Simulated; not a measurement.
**H_C in SiC (F-43m), charge −1**

Aim: the structure, spin and electronic states of H_C in SiC (F-43m) with charge −1. The model is a cell of 54 host atoms with 1 C taken out and 1 H put in.

Main program and level: unnamed code; plane-wave PAW DFT, r2SCAN; relaxation and single points of a defect supercell at fixed charge in a uniform background.

## 1. Set-up

The cell holds 54 atoms: 27 Si, 26 C and 1 H. Cell: a = 9.242 Å, b = 9.242 Å, c = 9.242 Å, α = 60.0°, β = 60.0°, γ = 60.0°. It derives from SiC (space group F-43m). Nearest the centre at fractional (0.417, 0.417, 0.417): H28 at 0.00 Å, Si29 at 1.89 Å, Si33 at 1.89 Å, Si45 at 1.89 Å, Si27 at 1.89 Å, C46 at 3.08 Å, C34 at 3.08 Å, C16 at 3.08 Å. The cell carries charge −1.

The host's dielectric constants go in as inputs: 7.06 for the electrons alone, 10.43 with the ions, computed on the host (DFPT, PBEsol, on the r2SCAN cell), and a cell off the functional's own equilibrium shifts the ionic part.

The cell's shortest repeat is 9.2 Å.

The total moment is held at 2 μB.

## 2. Relaxing the atoms, r2SCAN

Each atom starts 0.05 Å or so off its site in a random direction: a symmetric start keeps its symmetry, and would miss off-centre moves and Jahn–Teller distortions. Forces are taken on a 2×2×2 shifted mesh. The cell holds 1 electron more than the neutral one, with a uniform background that keeps it neutral on the whole. The moment is locked at 2 μB to get this spin state; other moments, where tried, are runs of their own.

qm1_M2.relax/input.yaml reads:

```yaml
crystal:
  lattice:
    - [0.0, 6.53488873, 6.53488873]
    - [6.53488873, 0.0, 6.53488873]
    - [6.53488873, 6.53488873, 0.0]
  atoms:
    - { symbol: Si, position: [0.0, 0.0, 0.0] }
    - { symbol: C, position: [0.08333333, 0.08333333, 0.08333333] }
    - { symbol: Si, position: [0.0, 0.0, 0.33333333] }
    - { symbol: C, position: [0.08333333, 0.08333333, 0.41666667] }
    - { symbol: Si, position: [0.0, 0.0, 0.66666667] }
    - { symbol: C, position: [0.08333333, 0.08333333, 0.75] }
    - { symbol: Si, position: [0.0, 0.33333333, 0.0] }
    - { symbol: C, position: [0.08333333, 0.41666667, 0.08333333] }
    - { symbol: Si, position: [0.0, 0.33333333, 0.33333333] }
    - { symbol: C, position: [0.08333333, 0.41666667, 0.41666667] }
    - { symbol: Si, position: [0.0, 0.33333333, 0.66666667] }
    - { symbol: C, position: [0.08333333, 0.41666667, 0.75] }
    - { symbol: Si, position: [0.0, 0.66666667, 0.0] }
    - { symbol: C, position: [0.08333333, 0.75, 0.08333333] }
    - { symbol: Si, position: [0.0, 0.66666667, 0.33333333] }
    - { symbol: C, position: [0.08333333, 0.75, 0.41666667] }
    - { symbol: Si, position: [0.0, 0.66666667, 0.66666667] }
    - { symbol: C, position: [0.08333333, 0.75, 0.75] }
    - { symbol: Si, position: [0.33333333, 0.0, 0.0] }
    - { symbol: C, position: [0.41666667, 0.08333333, 0.08333333] }
    - { symbol: Si, position: [0.33333333, 0.0, 0.33333333] }
    - { symbol: C, position: [0.41666667, 0.08333333, 0.41666667] }
    - { symbol: Si, position: [0.33333333, 0.0, 0.66666667] }
    - { symbol: C, position: [0.41666667, 0.08333333, 0.75] }
    - { symbol: Si, position: [0.33333333, 0.33333333, 0.0] }
    - { symbol: C, position: [0.41666667, 0.41666667, 0.08333333] }
    - { symbol: Si, position: [0.33333333, 0.33333333, 0.33333333] }
    - { symbol: H, position: [0.41666667, 0.41666667, 0.41666667] }
    - { symbol: Si, position: [0.33333333, 0.33333333, 0.66666667] }
    - { symbol: C, position: [0.41666667, 0.41666667, 0.75] }
    - { symbol: Si, position: [0.33333333, 0.66666667, 0.0] }
    - { symbol: C, position: [0.41666667, 0.75, 0.08333333] }
    - { symbol: Si, position: [0.33333333, 0.66666667, 0.33333333] }
    - { symbol: C, position: [0.41666667, 0.75, 0.41666667] }
    - { symbol: Si, position: [0.33333333, 0.66666667, 0.66666667] }
    - { symbol: C, position: [0.41666667, 0.75, 0.75] }
    - { symbol: Si, position: [0.66666667, 0.0, 0.0] }
    - { symbol: C, position: [0.75, 0.08333333, 0.08333333] }
    - { symbol: Si, position: [0.66666667, 0.0, 0.33333333] }
    - { symbol: C, position: [0.75, 0.08333333, 0.41666667] }
    - { symbol: Si, position: [0.66666667, 0.0, 0.66666667] }
    - { symbol: C, position: [0.75, 0.08333333, 0.75] }
    - { symbol: Si, position: [0.66666667, 0.33333333, 0.0] }
    - { symbol: C, position: [0.75, 0.41666667, 0.08333333] }
    - { symbol: Si, position: [0.66666667, 0.33333333, 0.33333333] }
    - { symbol: C, position: [0.75, 0.41666667, 0.41666667] }
    - { symbol: Si, position: [0.66666667, 0.33333333, 0.66666667] }
    - { symbol: C, position: [0.75, 0.41666667, 0.75] }
    - { symbol: Si, position: [0.66666667, 0.66666667, 0.0] }
    - { symbol: C, position: [0.75, 0.75, 0.08333333] }
    - { symbol: Si, position: [0.66666667, 0.66666667, 0.33333333] }
    - { symbol: C, position: [0.75, 0.75, 0.41666667] }
    - { symbol: Si, position: [0.66666667, 0.66666667, 0.66666667] }
    - { symbol: C, position: [0.75, 0.75, 0.75] }
  host:
    repeats: [3, 3, 3]
    atoms:
      - { symbol: Si, position: [0.0, 0.0, 0.0] }
      - { symbol: C, position: [0.25, 0.25, 0.25] }
total_charge: -1
basis:
  ecutwfc: 500
  xc_grid: 2
hamiltonian:
  xc: r2scan
  pseudopotentials: { kind: paw, paw: { folder: soft_1 } }
kpoints:
  mp_grid: { grid: [2, 2, 2], shift: [0.5, 0.5, 0.5] }
magnetization:
  spin_polarized: true
  initial_magnetization: 2
  spin_locking: { lock_magnetization: hard }
scf:
  occupations: { method: fixed }
  max_iter: 100
output:
  forces: true
  charged_corrections:
    epsilon: 7.06
    static_epsilon: 10.43
    defect_position: [0.416667, 0.416667, 0.416667]
relax:
  f_tol: 0.02
  max_steps: 80
  random_displacement: { amplitude: 0.05, seed: 8315 }
checkpoint:
  write: "../qm1_M2.relax.run"
  compress: false
  write_wavefunctions: true
  write_every: 100000
```

On the command line:

```
$ dft run input.yaml --threads 4 --pin off --max-ram 7536MiB --backend cpu --events-out ev --progress --plain --runs-dir out
```

Numbers of over 12 decimals in the logs are rounded to 6 here.

Log:

```text
[... repeated set-up lines and file paths are left out, and long positions are rounded to six places ...]
Warning: This run holds its total moment fixed (magnetization.spin_locking.lock_magnetization: hard) and mixes its density by anderson or broyden (scf.mixing.algorithm, typed or taken by auto). [...]
Engine: dft, x86_64-unknown-linux-gnu
Pseudopotentials: kind: paw
Pseudopotential: Si, paw, valence charge 4, recommended cutoff 500 eV (meta_gga), soft_1/Si.paw
Pseudopotential: C, paw, valence charge 4, recommended cutoff 500 eV (meta_gga), soft_1/C.paw
Pseudopotential: H, paw, valence charge 1, recommended cutoff 500 eV (meta_gga), soft_1/H.paw
Functional definition: r2SCAN
  parameter k0 = 0.174
  parameter k1 = 0.065
  parameter a1 = 4.9479
  exchange = r2scan_x(k0 = k0, k1 = k1, a1 = a1)
  correlation = r2scan_c
Crystal: 54 atoms, lattice volume = 558.142 Å³
Basis set: ecut = 500 eV, 14163 PW (Γ), exchange–correlation on 144×144×144 points (8 copies of the dense FFT grid, shifted against one another)
Bands: 162, of which v1, the nominal top of the filled ones, is band 107 counted from 1 (106 counted from 0)
Symmetry: 1 space group operations
k-points: 4 of 8 (time reversal used)
Non-local potential: Si, projectors of the file, l = 0: 2, l = 1: 2, l = 2: 1
Non-local potential: C, projectors of the file, l = 0: 2, l = 1: 2, l = 2: 1
Non-local potential: H, projectors of the file, l = 0: 2, l = 1: 1
PAW form: soft (Blöchl's): semilocal exchange-correlation on the pseudo side does not see the compensation charge
PAW frozen core: Si, regenerated for the run's functional (the file was generated under x = pbe(κ = 0.804, μ = 0.219515), c = pbe(β = 0.066725))
PAW frozen core: C, regenerated for the run's functional (the file was generated under x = pbe(κ = 0.804, μ = 0.219515), c = pbe(β = 0.066725))
PAW one-centre angular grid: Si, 302 points (default); XC on 160 Gauss nodes
PAW one-centre angular grid: C, 302 points (default); XC on 219 of its mesh's 2255 points in the sphere
PAW one-centre angular grid: H, 302 points (default); XC on 160 Gauss nodes
Initial density: superposition of atomic densities (chi_scale 0.1, normalization cell)
Starting moments: Σ|m| = 2 μB on 54 of 54 sites
Initial wavefunctions: pseudopotential atomic-orbital guess
Functional: x = r2scan, c = r2scan; τ floored in thin density (d = 2e-4 eV/Å³)
SCF iter   1: F=—  HF=-23845.180561 eV  |F-HF|=—  |Δ(HF+E_count)|=         —  Δρ=7.08e-2 (↑6.93e-2 ↓7.08e-2)  dr2=1.36e2  dr2_τ=3.64e0  dr2_m=7.97e-2  M=2.000 μB ∫|m|=2.000 μB  β_m=1.20  ethr=3.10e-3  ⟨swp⟩=5.0  Hψ=4534  notcnv=0  defer=404
preconditioner: auto → Resta (q_TF=auto, 2.325 Å⁻¹)  ε∞=3.9  [insulator: Δε(μ)=0.026 eV  Ē_g=13.596 eV  n_scr=112 (ndim 8)  ℏωp=23.0 eV  f_vac=0.000  ε∞_Penn≈3.9]
spin=Collinear: Resta preconditioning applied to the charge; magnetization (m = ρ↑ − ρ↓) channel mixes plain (no charge-response kernel on spin).
SCF iter   2: F=—  HF=-23819.062228 eV  |F-HF|=—  |Δ(HF+E_count)|=    2.61e1  Δρ=4.09e-2 (↑4.09e-2 ↓4.06e-2)  dr2=4.43e1  dr2_τ=1.82e-1  dr2_m=6.41e-3  M=2.000 μB ∫|m|=2.086 μB  β_m=1.20  ethr=3.10e-3  ⟨swp⟩=3.0  Hψ=2285  notcnv=0  defer=415  κ⁻¹=1.0e0(r=1)
SCF iter   3: F=—  HF=-23810.749896 eV  |F-HF|=—  |Δ(HF+E_count)|=    8.31e0  Δρ=1.56e-2 (↑1.55e-2 ↓1.56e-2)  dr2=3.78e0  dr2_τ=1.67e-2  dr2_m=4.96e-4  M=2.000 μB ∫|m|=2.352 μB  β_m=1.20  ethr=3.10e-3  ⟨swp⟩=3.0  Hψ=2060  notcnv=0  defer=417  κ⁻¹=6.3e-2(r=2)
SCF iter   4: F=—  HF=-23811.118065 eV  |F-HF|=—  |Δ(HF+E_count)|=   3.68e-1  Δρ=1.02e-2 (↑1.02e-2 ↓1.02e-2)  dr2=1.33e0  dr2_τ=7.03e-3  dr2_m=2.42e-4  M=2.000 μB ∫|m|=2.343 μB  β_m=1.20  ethr=1.77e-3  ⟨swp⟩=2.9  Hψ=1923  notcnv=0  defer=422  κ⁻¹=3.5e-3(r=3)
SCF iter   5: F=—  HF=-23811.347721 eV  |F-HF|=—  |Δ(HF+E_count)|=   2.30e-1  Δρ=1.18e-3 (↑1.18e-3 ↓1.14e-3)  dr2=2.55e-2  dr2_τ=3.64e-4  dr2_m=2.63e-4  M=2.000 μB ∫|m|=2.225 μB  β_m=1.20  ethr=6.23e-4  ⟨swp⟩=2.4  Hψ=1623  notcnv=0  defer=417  κ⁻¹=7.4e-5(r=4)
SCF iter   6: F=—  HF=-23811.348456 eV  |F-HF|=—  |Δ(HF+E_count)|=   7.35e-4  Δρ=7.41e-4 (↑7.31e-4 ↓7.41e-4)  dr2=9.00e-3  dr2_τ=5.30e-5  dr2_m=1.63e-5  M=2.000 μB ∫|m|=2.240 μB  β_m=1.20  ethr=1.19e-5  ⟨swp⟩=2.4  Hψ=1800  notcnv=0  defer=424  κ⁻¹=7.2e-5(r=5)
SCF iter   7: F=—  HF=-23811.350315 eV  |F-HF|=—  |Δ(HF+E_count)|=   1.86e-3  Δρ=3.68e-4 (↑3.31e-4 ↓3.68e-4)  dr2=2.36e-3  dr2_τ=1.03e-5  dr2_m=2.15e-5  M=2.000 μB ∫|m|=2.242 μB  β_m=1.20  ethr=4.21e-6  ⟨swp⟩=2.2  Hψ=1773  notcnv=0  defer=424  κ⁻¹=4.2e-6(r=6)
SCF iter   8: F=—  HF=-23811.350804 eV  |F-HF|=—  |Δ(HF+E_count)|=   4.89e-4  Δρ=1.94e-4 (↑1.72e-4 ↓1.94e-4)  dr2=6.70e-4  dr2_τ=2.50e-6  dr2_m=7.14e-6  M=2.000 μB ∫|m|=2.232 μB  β_m=1.20  ethr=1.11e-6  ⟨swp⟩=2.0  Hψ=1568  notcnv=0  defer=424  κ⁻¹=2.2e-6(r=7)
SCF iter   9: F=—  HF=-23811.351020 eV  |F-HF|=—  |Δ(HF+E_count)|=   2.16e-4  Δρ=4.10e-5 (↑4.10e-5 ↓3.94e-5)  dr2=3.48e-5  dr2_τ=2.21e-7  dr2_m=5.62e-7  M=2.000 μB ∫|m|=2.228 μB  β_m=1.20  ethr=3.13e-7  ⟨swp⟩=2.0  Hψ=1560  notcnv=0  defer=424  κ⁻¹=3.0e-7(r=8)
SCF iter  10: F=—  HF=-23811.351022 eV  |F-HF|=—  |Δ(HF+E_count)|=   2.71e-6  Δρ=2.12e-5 (↑2.09e-5 ↓2.12e-5)  dr2=8.12e-6  dr2_τ=4.18e-8  dr2_m=8.84e-8  M=2.000 μB ∫|m|=2.229 μB  β_m=1.20  ethr=4.67e-9  ⟨swp⟩=4.6  Hψ=3713  notcnv=0  κ⁻¹=1.7e-7(r=8)
SCF iter  11: F=-23811.351020 eV  HF=-23811.351020 eV  |F-HF|=2.50e-7  |Δ(HF+E_count)|=   2.15e-6  Δρ=1.08e-5 (↑9.27e-6 ↓1.08e-5)  dr2=1.95e-6  dr2_τ=9.55e-9  dr2_m=4.23e-8  M=2.000 μB ∫|m|=2.229 μB  ethr=3.79e-9  ⟨swp⟩=4.0  Hψ=3131  notcnv=0
SCF 1 converged in 11 iterations: F = -23811.351020 eV  dr2 = 1.95e-6
  greatest PAW one-centre occupation: 0.669 electrons in one spin orbital (limit 2), on the C atom at site 31 (counted from 0), in its partial waves of l = 0
relax step   1: F+E_penalty+E_count = -23811.35102010 eV  Δ(F+E_penalty+E_count) = +0.000e0 eV  max|allowed force component| = 1.881e0 eV/Å  Δτ_max = 0.0000 Å  (11 SCF iters, dr2 threshold 1.00e-5 eV, accepted)
[... the SCF cycles and remarks between the steps are left out from here to the last step ...]
relax step   2: F+E_penalty+E_count = -23812.54966548 eV  Δ(F+E_penalty+E_count) = -1.199e0 eV  max|allowed force component| = 1.037e0 eV/Å  Δτ_max = 0.0976 Å  (8 SCF iters, dr2 threshold 1.00e-4 eV, accepted)
relax step   3: F+E_penalty+E_count = -23813.03480999 eV  Δ(F+E_penalty+E_count) = -4.851e-1 eV  max|allowed force component| = 4.598e-1 eV/Å  Δτ_max = 0.1914 Å  (7 SCF iters, dr2 threshold 6.72e-5 eV, accepted)
[...]
relax step  10: F+E_penalty+E_count = -23813.70825664 eV  Δ(F+E_penalty+E_count) = -6.244e-2 eV  max|allowed force component| = 3.787e-1 eV/Å  Δτ_max = 0.1953 Å  (8 SCF iters, dr2 threshold 4.61e-5 eV, accepted)
relax step  11: F+E_penalty+E_count = -23813.72993190 eV  Δ(F+E_penalty+E_count) = -2.168e-2 eV  max|allowed force component| = 1.805e-1 eV/Å  Δτ_max = 0.0973 Å  (7 SCF iters, dr2 threshold 1.00e-4 eV, accepted)
relax step  12: F+E_penalty+E_count = -23813.73442349 eV  Δ(F+E_penalty+E_count) = -4.492e-3 eV  max|allowed force component| = 6.975e-2 eV/Å  Δτ_max = 0.0273 Å  (7 SCF iters, dr2 threshold 7.41e-6 eV, accepted)
relax step  13: F+E_penalty+E_count = -23813.73593382 eV  Δ(F+E_penalty+E_count) = -1.510e-3 eV  max|allowed force component| = 5.124e-2 eV/Å  Δτ_max = 0.0225 Å  (8 SCF iters, dr2 threshold 7.26e-7 eV, accepted)
relax step  14: F+E_penalty+E_count = -23813.73683873 eV  Δ(F+E_penalty+E_count) = -9.049e-4 eV  max|allowed force component| = 3.236e-2 eV/Å  Δτ_max = 0.0148 Å  (9 SCF iters, accepted)
relax step  15: F+E_penalty+E_count = -23813.73696411 eV  Δ(F+E_penalty+E_count) = -1.254e-4 eV  max|allowed force component| = 1.705e-2 eV/Å  Δτ_max = 0.0084 Å  (7 SCF iters, dr2 threshold 4.18e-7 eV, accepted)
iter 1 solved again at ethr=1.27e-11 eV; its pass at ethr=3.10e-3 eV (dr2=2.71e-8 eV) is discarded
SCF iter   1: F=—  HF=-23813.736964 eV  |F-HF|=—  |Δ(HF+E_count)|=         —  Δρ=1.38e-6 (↑1.32e-6 ↓1.38e-6)  dr2=2.71e-8  dr2_τ=1.78e-10  dr2_m=7.80e-10  M=2.000 μB ∫|m|=2.154 μB  β_m=1.20  ethr=1.27e-11  ⟨swp⟩=1.0  Hψ=3056  notcnv=0  defer=392
SCF iter   2: F=-23813.736964 eV  HF=-23813.736964 eV  |F-HF|=8.09e-9  |Δ(HF+E_count)|=   1.09e-8  Δρ=9.98e-7 (↑9.81e-7 ↓9.98e-7)  dr2=1.55e-8  dr2_τ=8.40e-11  dr2_m=9.76e-11  M=2.000 μB ∫|m|=2.154 μB  ethr=1.27e-11  ⟨swp⟩=1.5  Hψ=2978  notcnv=0
SCF 16 converged in 2 iterations: F = -23813.736964 eV  dr2 = 1.55e-8
relax step  16: F+E_penalty+E_count = -23813.73696412 eV  Δ(F+E_penalty+E_count) = -4.697e-9 eV  max|allowed force component| = 1.707e-2 eV/Å  Δτ_max = 0.0000 Å  (2 SCF iters, accepted)
NSCF: frozen V_eff on 4 k-points
the band table was solved once a step of the walk had ended and its energy, with any forces and stress, was formed, with the checks that follow a solve (7529 applications of the Hamiltonian). They found nothing against the state; [...]
iter 1 solved again at ethr=7.24e-12 eV; its pass at ethr=3.10e-3 eV (dr2=1.55e-8 eV) is discarded
SCF iter   1: F=—  HF=-23813.736964 eV  |F-HF|=—  |Δ(HF+E_count)|=         —  Δρ=9.99e-7 (↑9.80e-7 ↓9.99e-7)  dr2=1.55e-8  dr2_τ=8.40e-11  dr2_m=9.95e-11  M=2.000 μB ∫|m|=2.154 μB  β_m=1.20  ethr=7.24e-12  ⟨swp⟩=1.0  Hψ=3624  notcnv=0
SCF iter   2: F=-23813.736964 eV  HF=-23813.736964 eV  |F-HF|=5.14e-9  |Δ(HF+E_count)|=   4.51e-9  Δρ=7.54e-7 (↑7.54e-7 ↓7.49e-7)  dr2=9.23e-9  dr2_τ=4.66e-11  dr2_m=1.98e-11  M=2.000 μB ∫|m|=2.154 μB  ethr=7.24e-12  ⟨swp⟩=3.0  Hψ=2516  notcnv=0
SCF 17 converged in 2 iterations: F = -23813.736964 eV  dr2 = 9.23e-9
NSCF: frozen V_eff on 4 k-points
the band table was solved once a step of the walk had ended and its energy, with any forces and stress, was formed, with the checks that follow a solve (4826 applications of the Hamiltonian). They found nothing against the state; [...]
SCF converged after 2 iterations
Stability not checked: this state was not tested for a lower state beside it, because the mixer in use, unlike msr1, does not test its closes by its own steps (another_mixer; see scf.mixing.algorithm and scf.lower_state_search)
Magnetization: 2.0000 μB (108.0000 up, 106.0000 down)
Absolute magnetization: 2.1580 μB (∫|ρ↑−ρ↓|, with the PAW one-centre terms)
Spin contamination: 0.0250 ħ² per cell (⟨S²⟩ above its minimum at these occupations)
Per-site moments (μB) at R_I (Å): [(0.00033817, 0.777647), (-0.000805884, 0.777647), (0.011877, 0.778086), [... 51 left out ...]
Free energy (F): -23813.736964 eV
Harris-Foulkes:  -23813.736964 eV  (|F-HF|=5.14e-9)
Internal energy: -23813.736964 eV  (E = F + TS)
E sigma→0 (E₀):  -23813.736964 eV
Fermi energy:    11.467586 (↑ 11.601589, ↓ 10.014656) eV
--- Per-component energies (eV) ---
  E_band       = 668.770455
  E_kinetic    = 3551.843375
  E_local      = -2562.050209  (includes V_loc(G=0)·N_el)
  E_nonlocal   = 1169.615892
  E_hartree    = 876.338523
  E_xc         = -2710.150305
  E_vxc        = -3142.661633  (∫ρ·V_xc dr)
  E_paw        = -16637.483190  (= ΣΔE_a)
  E_vpaw       = -246.824097  (= ΣTr[D̂ρ^β])
  E_aug_tail   = 0.000299  (compensation charges beyond the density's cutoff)
  E_vtau       = 146.169780  (kinetic-family band-sum trace: ∫τ·v_τ [+ j·A + Jᵃ·Aᵃ] dr)
  E_ewald      = -7499.143535
  E_core_change = -2.707815  (= ΣΔE_core)
  E_smearing   = -0.000000  (= −TS)
  E_closure    = 0.000000  (closes the sum)
  E_deformation_potential = -17.914490  (in the stress; not in F)
  Σ components = -23813.736964   (vs F -23813.736964, Δ=0.00e0)
--- Forces (eV/Å), atoms counted from 1 ---
  atom   1  Si     0.00060195     0.00238454     0.00060991
  atom   2  C     -0.00044675    -0.00204142     0.00102385
  [... 9 atoms left out ...]
  atom  12  C     -0.00371852     0.00397526     0.00003766
  [... 3 atoms left out ...]
  atom  16  C     -0.00162957    -0.00719242     0.00057649
  [... 10 atoms left out ...]
  atom  27  Si    -0.00648376     0.00414283    -0.00524205
  atom  28  H     -0.01127683    -0.01501733    -0.00181687
  atom  29  Si     0.01711262     0.01342797    -0.00036750
  atom  30  C     -0.00000060    -0.00082160     0.00055913
  [... 2 atoms left out ...]
  atom  33  Si     0.00256845    -0.00405776    -0.00508763
  atom  34  C      0.00107911     0.00081127     0.00533230
  [... 10 atoms left out ...]
  atom  45  Si     0.00168270    -0.00848757    -0.00684113
  atom  46  C      0.00084683     0.00602473     0.00742172
  [... 8 atoms left out ...]
  max |Σ_I F_I| component: 7.72e-3 eV/Å
--- Charged-cell corrections in eV (Makov–Payne, q = -1.000 e, ε = 10.430) ---
  F (periodic)     = -23813.736964  (uncorrected; the corrections below are reported, never added to it)
  E_corr1          = +0.242156  (monopole, q²α_M/2εL)
  F Makov-Payne    = -23813.494808  (F + E_corr1; no measured alignment; for a localised charge, not one spread in a band: unchecked)
  no potential alignment in this run, which stands beside a crystal: run the host's input off dft write-host-input, and read the two finished runs by dft place-levels (neither reads a slab, a wire or a sheet, whose cell leaves a vacuum)
--- Band table (eV; the first three rows and the last of 8) ---
  k-point 0 ↑: bands = ["-6.8108", "-5.7203", "-5.0726", "-5.0435", [... 154 left out ...] "17.8101", "18.0494", "18.2006", "18.2168"]
  k-point 1 ↑: bands = ["-6.4543", "-6.0683", "-5.7006", "-5.3712", [... 154 left out ...] "17.8354", "17.9037", "17.9980", "18.0809"]
  [... further k-points left out ...]
--- Relaxed structure (16 steps of the walk, 16 accepted, 0 SCFs on fresh bases) ---
  F+E_penalty+E_count = -23813.73696412 eV   max|allowed force component| = 1.707e-2 eV/Å
  atoms:
    - { symbol: Si, position: [0.001641, 0.002024, -0.001475] }
    - { symbol: C, position: [0.084407, 0.084766, 0.082848] }
    [... 9 atoms left out ...]
    - { symbol: C, position: [0.080750, 0.418808, 0.752899] }
    [... 3 atoms left out ...]
    - { symbol: C, position: [0.085373, 0.750801, 0.415393] }
    [... 10 atoms left out ...]
    - { symbol: Si, position: [0.334342, 0.334854, 0.330906] }
    - { symbol: H, position: [0.336295, 0.336351, 0.499733] }
    - { symbol: Si, position: [0.330969, 0.331340, 0.672552] }
    - { symbol: C, position: [0.417975, 0.418357, 0.748989] }
    [... 2 atoms left out ...]
    - { symbol: Si, position: [0.342772, 0.654387, 0.333289] }
    - { symbol: C, position: [0.419115, 0.751618, 0.414234] }
    [... 10 atoms left out ...]
    - { symbol: Si, position: [0.654206, 0.343010, 0.333297] }
    - { symbol: C, position: [0.751245, 0.419478, 0.414237] }
    [... 8 atoms left out ...]
```

The job ended after 9.4 min (4 threads of Intel Xeon Platinum 8259CL at 2.50GHz (Skylake/Cascade Lake), shared host; peak memory 3.3 GiB; 36 min of CPU time).

Step by step:

| step | energy less that of the first step (eV) | largest force component (eV/Å) |
| --- | --- | --- |
| 1 | 0.0000 | 1.8811 |
| 2 | -1.1986 | 1.0366 |
| 3 | -1.6838 | 0.4598 |
| 4 | -1.8199 | 0.4792 |
| 5 | -1.9590 | 0.3832 |
| 6 | -2.0411 | 0.4005 |
| 7 | -2.1103 | 0.5593 |
| 8 | -2.2121 | 0.3642 |
| 9 | -2.2948 | 0.3299 |
| 10 | -2.3572 | 0.3787 |
| 11 | -2.3789 | 0.1805 |
| 12 | -2.3834 | 0.0698 |
| 13 | -2.3849 | 0.0512 |
| 14 | -2.3858 | 0.0324 |
| 15 | -2.3859 | 0.0170 |
| 16 | -2.3859 | 0.0171 |

The atoms that moved most (Å, from the sites as typed, ahead of the random displacement, the mean shift of all atoms taken out):

```csv
atom,dx,dy,dz,length
H28,0.017,0.019,-1.048,1.049
Si33,-0.081,0.063,-0.017,0.104
Si45,0.062,-0.080,-0.017,0.103
Si29,0.025,0.024,-0.027,0.044
C32,-0.009,0.000,0.033,0.034
C44,0.000,-0.009,0.033,0.034
C54,-0.003,-0.003,0.032,0.032
C24,0.004,0.032,-0.001,0.032
```

The largest force component ends at 0.0171 eV/Å, within the tolerance of 0.02 eV/Å. The energy fell by 2.39 eV, counted from the randomly displaced start.

Neighbours of H28 at the end:

```
atom  distance (Å)
Si29         1.551
Si27         1.576
 C24         2.466
 C12         2.468
 C22         2.484
 C10         2.487
Si45         2.563
Si33         2.563
```

(Continued in part 2 of 2.)

[Logs are printed without paths, hosts, clocks, repeated set-up lines and the standing remarks that a program may print on its own settings, such as how far it seeks lower states.]

[Hosts, paths, dates, database ids (printed as entryN), source tags and the programs' standing remarks are cut or masked in the printed files.]

[A defect's name tells the site on which it was built; relaxed atoms can leave that site.]

[For some hosts the program warned that the k-mesh of the response run may be too coarse for force constants and the static dielectric constant; such warnings are not shown here.]
